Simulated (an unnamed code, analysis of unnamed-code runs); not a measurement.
# V_Br in LiBr (Fm-3m): charge-transition levels and formation energies

Charge states of V_Br in LiBr (Fm-3m), set against the band edges. Model: a cell of 90 host atoms with 1 Br taken out.

Method: place-levels on PBE runs: charge-transition levels and formation energies with image-charge correction and potential alignment at the atomic sites, in the unnamed code.

### 1. The structure

The cell holds 89 atoms: 45 Li and 44 Br. Its edges and angles: a = 11.686 Å, b = 11.686 Å, c = 19.477 Å, α = 60.0°, β = 60.0°, γ = 60.0°. It derives from LiBr (space group Fm-3m). Nearest the centre at fractional (0.500, 0.500, 0.500): Li56 at 2.75 Å, Li76 at 2.75 Å, Li84 at 2.75 Å, Li46 at 2.75 Å, Li54 at 2.75 Å, Li74 at 2.75 Å, Br47 at 3.90 Å, Br18 at 3.90 Å.

Coordinates:

```xyz
89
Lattice="0.0000 8.2633 8.2633 8.2633 0.0000 8.2633 13.7722 13.7722 0.0000" Properties=species:S:1:pos:R:3 pbc="T T T"
Li    0.0000    0.0000    0.0000
Br    2.7544    2.7544    2.7544
Li    2.7544    2.7544    0.0000
Br    5.5089    5.5089    2.7544
Li    5.5089    5.5089    0.0000
Br    8.2633    8.2633    2.7544
Li    8.2633    8.2633    0.0000
Br   11.0178   11.0178    2.7544
Li   11.0178   11.0178    0.0000
Br   13.7722   13.7722    2.7544
Li    2.7544    0.0000    2.7544
Br    5.5089    2.7544    5.5089
Li    5.5089    2.7544    2.7544
Br    8.2633    5.5089    5.5089
Li    8.2633    5.5089    2.7544
Br   11.0178    8.2633    5.5089
Li   11.0178    8.2633    2.7544
Br   13.7722   11.0178    5.5089
Li   13.7722   11.0178    2.7544
Br   16.5266   13.7722    5.5089
Li    5.5089    0.0000    5.5089
Br    8.2633    2.7544    8.2633
Li    8.2633    2.7544    5.5089
Br   11.0178    5.5089    8.2633
Li   11.0178    5.5089    5.5089
Br   13.7722    8.2633    8.2633
Li   13.7722    8.2633    5.5089
Br   16.5266   11.0178    8.2633
Li   16.5266   11.0178    5.5089
Br   19.2811   13.7722    8.2633
Li    0.0000    2.7544    2.7544
Br    2.7544    5.5089    5.5089
Li    2.7544    5.5089    2.7544
Br    5.5089    8.2633    5.5089
Li    5.5089    8.2633    2.7544
Br    8.2633   11.0178    5.5089
Li    8.2633   11.0178    2.7544
Br   11.0178   13.7722    5.5089
Li   11.0178   13.7722    2.7544
Br   13.7722   16.5266    5.5089
Li    2.7544    2.7544    5.5089
Br    5.5089    5.5089    8.2633
Li    5.5089    5.5089    5.5089
Br    8.2633    8.2633    8.2633
Li    8.2633    8.2633    5.5089
Li   11.0178   11.0178    5.5089
Br   13.7722   13.7722    8.2633
Li   13.7722   13.7722    5.5089
Br   16.5266   16.5266    8.2633
Li    5.5089    2.7544    8.2633
Br    8.2633    5.5089   11.0178
Li    8.2633    5.5089    8.2633
Br   11.0178    8.2633   11.0178
Li   11.0178    8.2633    8.2633
Br   13.7722   11.0178   11.0178
Li   13.7722   11.0178    8.2633
Br   16.5266   13.7722   11.0178
Li   16.5266   13.7722    8.2633
Br   19.2811   16.5266   11.0178
Li    0.0000    5.5089    5.5089
Br    2.7544    8.2633    8.2633
Li    2.7544    8.2633    5.5089
Br    5.5089   11.0178    8.2633
Li    5.5089   11.0178    5.5089
Br    8.2633   13.7722    8.2633
Li    8.2633   13.7722    5.5089
Br   11.0178   16.5266    8.2633
Li   11.0178   16.5266    5.5089
Br   13.7722   19.2811    8.2633
Li    2.7544    5.5089    8.2633
Br    5.5089    8.2633   11.0178
Li    5.5089    8.2633    8.2633
Br    8.2633   11.0178   11.0178
Li    8.2633   11.0178    8.2633
Br   11.0178   13.7722   11.0178
Li   11.0178   13.7722    8.2633
Br   13.7722   16.5266   11.0178
Li   13.7722   16.5266    8.2633
Br   16.5266   19.2811   11.0178
Li    5.5089    5.5089   11.0178
Br    8.2633    8.2633   13.7722
Li    8.2633    8.2633   11.0178
Br   11.0178   11.0178   13.7722
Li   11.0178   11.0178   11.0178
Br   13.7722   13.7722   13.7722
Li   13.7722   13.7722   11.0178
Br   16.5266   16.5266   13.7722
Li   16.5266   16.5266   11.0178
Br   19.2811   19.2811   13.7722
```

The host's dielectric constants go in as inputs: 3.56 for the electrons alone, 12.63 with the ions, from a response run on this crystal (DFPT, PBEsol) at that run's own cell.

The cell's shortest repeat is 11.7 Å.

### 2. Charge states

A transition level is the Fermi level at which two charge states cost the same, so each charge needs its own total energy, at its own relaxed structure.

Random displacements of about 0.05 Å break the site symmetry at the start, so that the relaxation can reach a distorted minimum if there is one. Forces are taken at the zone centre alone. The cell holds 1 electron fewer than the neutral one, with a uniform background that keeps it neutral on the whole.

The sampling was tested on the host first: at the k-points planned (1x1x1 Gamma-centred) its energy lies 0.018 eV an atom from the dense-mesh value, under the bound of 0.02 eV set for this test; that bounds the host's error, not the defect's.

One state's input; the others differ in charge, spin, start and seed, and in occupations where the table says so.

qp1.relax_smeared/input.yaml reads:

```yaml
crystal:
  lattice:
    - [0.0, 2.75444022, 2.75444022]
    - [2.75444022, 0.0, 2.75444022]
    - [2.75444022, 2.75444022, 0.0]
  atoms:
    - { symbol: Li, position: [0.0, 0.0, 0.0] }
    - { symbol: Br, position: [0.5, 0.5, 0.5] }
  supercell: [3, 3, 5]
  defects: [{ vacancy: 45 }]
total_charge: 1
basis:
  ecutwfc: 420
  xc_grid: 2
hamiltonian:
  xc: pbe
kpoints:
  mp_grid: { grid: [1, 1, 1] }
scf:
  occupations: { method: fermi_dirac, width: 0.01 }
  max_iter: 80
output:
  forces: true
  charged_corrections: { epsilon: 3.56, static_epsilon: 12.63 }
relax:
  f_tol: 0.01
  max_steps: 80
  random_displacement: { amplitude: 0.05, seed: 7 }
checkpoint:
  write: "../qp1.relax_smeared.run"
  compress: false
  write_wavefunctions: true
  write_every: 100000
```

Command:

```console
$ dft run input.yaml --threads 4 --pin off --max-ram 7536MiB --backend cpu --events-out ev --progress --plain --runs-dir out
```

The run of this state that the levels use, under PBE:

qp1.point/input.yaml reads:

```yaml
crystal:
  checkpoint: "../qp1.relax_smeared.run"
  host: checkpoint
total_charge: 1
basis:
  ecutwfc: 420
  xc_grid: 2
hamiltonian:
  xc: pbe
kpoints:
  mp_grid: { grid: [1, 1, 1] }
scf:
  occupations: { method: fermi_dirac, width: 0.01 }
  max_iter: 80
output:
  forces: true
  eigenvalues: true
  charged_corrections:
    epsilon: 3.56
    static_epsilon: 12.63
    defect_position: [0.5, 0.5, 0.5]
  eigenstates: { localisation: true }
  populations: true
  band_densities: [{ bands: [v1, v1] }, { bands: [c1, c1] }]
  write_density: true
  write_potential: true
  volumetric_format: npy
  elf: true
checkpoint:
  read: "../qp1.relax_smeared.run"
  write: "../qp1.point.run"
  compress: false
  write_wavefunctions: false
  write_every: 100000
```

Relaxations under PBE at the zone centre alone; times on 4 threads of Intel Xeon Platinum 8488C (Sapphire Rapids), shared host:

```tsv
charge	moment (μB)	occupations	outcome	steps	largest displacement against the far atoms (Å)	time
+1	0	fermi-dirac	converged	5	0.32	32 s
0	1	fermi-dirac	converged	5	0.03	66 s
```

Single points under PBE at the zone centre alone; times on 4 threads of Intel Xeon Platinum 8488C (Sapphire Rapids), shared host:

```tsv
charge	moment (μB)	occupations	outcome	time
+1	0	fermi-dirac	converged	6.7 s
0	1	fermi-dirac	converged	20 s
```

Distances (Å) from the ideal centre to the nearest atoms after relaxation with PBE:

```tsv
charge	moment (μB)	1.	2.	3.	4.	5.	6.
0	1	Li 2.74	Li 2.74	Li 2.74	Li 2.74	Li 2.74	Li 2.74
+1	0	Li 3.07	Li 3.07	Li 3.07	Li 3.07	Li 3.07	Li 3.07
```

### 3. Levels against the band edges, PBE

A charged cell interacts with its images and the background, and its potential has another zero than the host's. place-levels removes the first by a point-charge model, screened by the static dielectric constant since the ions have relaxed around the charge, and the second by comparing potentials at atoms far from the defect.

The host is a run of the defect-free crystal in the same cutoffs, grids and k-points, so that basis and sampling errors cancel in part in the differences. Its band edges come from a run of the primitive cell that searches the zone for them. The host is run in a cell of 18 atoms on a matching mesh. Chemical potentials are energies per atom of Br (solid Br2 (Cmce)), run with the same functional and cutoff.

levels.point.yaml reads:

```yaml
host:
  run: host.point.run
  levels_from: { run: edges.point.run }
states: [qp1.point.run, q0_M1.point.run]
geometry_from:
  qp1.point.run: qp1.relax_smeared.run
  q0_M1.point.run: q0_M1.relax_smeared.run
chemical_potentials:
  Br:
    energy: -2783.181361
    dataset: "<sha256 of the dataset>"
epsilon: 3.56
static_epsilon: 12.63
vertical:
  - { from: qp1.point.run, to: qp1.point_neutral.run }
```

Command:

```console
$ dft place-levels levels.point.yaml -- --threads 4 --pin off --max-ram 7536MiB
```

Numbers of over 12 decimals in the logs are rounded to 6 here.

The log of the run:

```text
[... repeated set-up lines and file paths are left out, and long positions are rounded to six places ...]
(+1/0) 3.900 eV above the valence edge, 1.014 eV under the conduction edge
formation energy of charge +1: -0.175 eV with the Fermi level at the valence edge
formation energy of charge 0: +3.725 eV with the Fermi level at the valence edge
vertical +1 to 0: no energy, since no alignment is typed
  the change from vertical[0].from (qp1.point.run) to vertical[0].to (qp1.point_neutral.run): by its potential at epsilon 3.56 it stands at 0.500 0.500 0.500, with an rms radius of about 2.8 Å (1.3 1.3 2.2 Å across the planes of the cell's vectors); [...]
  edges by pbe of host.levels_from (edges.point.run), its mesh sampled to repeats of 35.06 Å (the valence edge -0.017 eV and the conduction edge -0.014 eV from those of the host's own run), gap 4.915 eV; the host is sampled to repeats of 11.69 Å
  the defect's cells are sampled to repeats of 11.69 Å, like sampling
  charge +1: -131810.5374 eV with its correction of -0.028 eV, at epsilon 12.63, aligned at sites: -0.1532 eV, mean over 57 atomic sites at or beyond 5.84 Å from the defect at [0.5000, 0.5000, 0.5000], with +0.000000 for the charge's moments and without [...]
  charge 0: +0.000 eV for its dipole among its images, +0.000 omitted
  of states[0] (qp1.point.run): its only k-point is the zone centre, where a defect's energies can be off by tenths of an eV or more: see "From the zone centre to a mesh" in the quickstart; [...]
  of states[1] (q0_M1.point.run): its only k-point is the zone centre, where a defect's energies can be off by tenths of an eV or more: see "From the zone centre to a mesh" in the quickstart; stability_check_not_made
  of vertical[0].from (qp1.point.run): its only k-point is the zone centre, where a defect's energies can be off by tenths of an eV or more: see "From the zone centre to a mesh" in the quickstart; [...]
  of vertical[0].to (qp1.point_neutral.run): its only k-point is the zone centre, where a defect's energies can be off by tenths of an eV or more: see "From the zone centre to a mesh" in the quickstart; [...]
```

Elapsed: 0.19 s, on 4 threads of Intel Xeon Platinum 8488C (Sapphire Rapids), shared host.

Levels between the charges placed, in eV above the valence top:

```tsv
	gap (eV)	(+1/0)
PBE	4.91	3.90
```

Corrections by state:

```tsv
charge	moment (μB)	image terms and alignment (eV)	band filling (eV)	ε used	over the lowest of its charge, as the program ranks them, band filling apart (eV)
+1	0.0	-0.028	-	12.63	0.000
0	1.0	0.000	-	-	0.000
```

The charged structures listed were also run neutral, and place-levels reads from each pair, by the potential or the spins, how wide the charge is by which they differ; that can be the carrier of either run.

```tsv
charge	rms radius (Å)	spread where it is widest against the cell (Å)	wide from (Å)	reading
+1	2.8	2.19	2.75	narrow
```

The neutral runs of these pairs need not share the spin of the lowest neutral state, and very wide values only mean spread over the cell.

From the program's caveats on the states, each cut to its opening words:

- charge +1, 0 (1 μB): its only k-point is the zone centre, where a defect's energies can be off by tenths of an eV or more
- charge +1: its displacements don't fall off away from the defect: farther atoms stand 0.034 Å off the host's places
- charge 0 (1 μB): flagged: stability check not made

Chemical potentials of the elements' reference phases, run alike. Formation energies (elemental references), with the Fermi level at the valence top and at the conduction bottom (gap 4.91 eV):

```tsv
charge	at valence top (eV)	at conduction bottom (eV)	correction included (eV)
+1	-0.17	4.74	-0.03
0	3.73	3.73	0.00
```

| Fermi level (eV) | lowest formation energy (eV) |
| --- | --- |
| 0.00 | -0.17 |
| 0.45 | 0.27 |
| 0.89 | 0.72 |
| 1.34 | 1.16 |
| 1.79 | 1.61 |
| 2.23 | 2.06 |
| 2.68 | 2.51 |
| 3.13 | 2.95 |
| 3.58 | 3.40 |
| 4.02 | 3.73 |
| 4.47 | 3.73 |
| 4.91 | 3.73 |

### 4. Summary of results

```
gap of the host                                                             : 4.91 eV (PBE)
level (plus 1/0)                                                            : 3.90 eV above the valence top
lowest of the charges placed, just above the valence top (0.02 eV)          : +1
lowest of the charges placed, just below the conduction bottom (0.02 eV)    : 0
lowest formation energy at mid-gap of the charges run, elemental references : 2.28 eV
```

What this shows: Of the charges placed (0 and +1), the lowest changes at 3.90 eV (+1/0) above the valence top, in a gap of 4.91 eV. Charges above +1 and below 0 were not placed, so these runs say nothing of levels that involve them. States placed: +1 at 0 μB; 0 at 1 μB. Other spin states or structures, where not listed, weren't placed. What this leaves open: sampling at the zone centre alone can move energies of charged and open-shell states by tenths of an eV or more in cells of this size; PBE makes the gap too small and tends to spread out bound carriers.

[Logs are printed without paths, hosts, clocks, repeated set-up lines and the standing remarks that a program may print on its own settings, such as how far it seeks lower states.]

[Hosts, paths, dates, database ids (printed as entryN), source tags and the programs' standing remarks are cut or masked in the printed files.]

[Where a table of states has a column of steps, it counts the stored structures, which are thinned; the runs took as many ionic steps or more.]

[A defect's name tells the site on which it was built; relaxed atoms can leave that site.]

[For some hosts the program warned that the k-mesh of the response run may be too coarse for force constants and the static dielectric constant; such warnings are not shown here.]
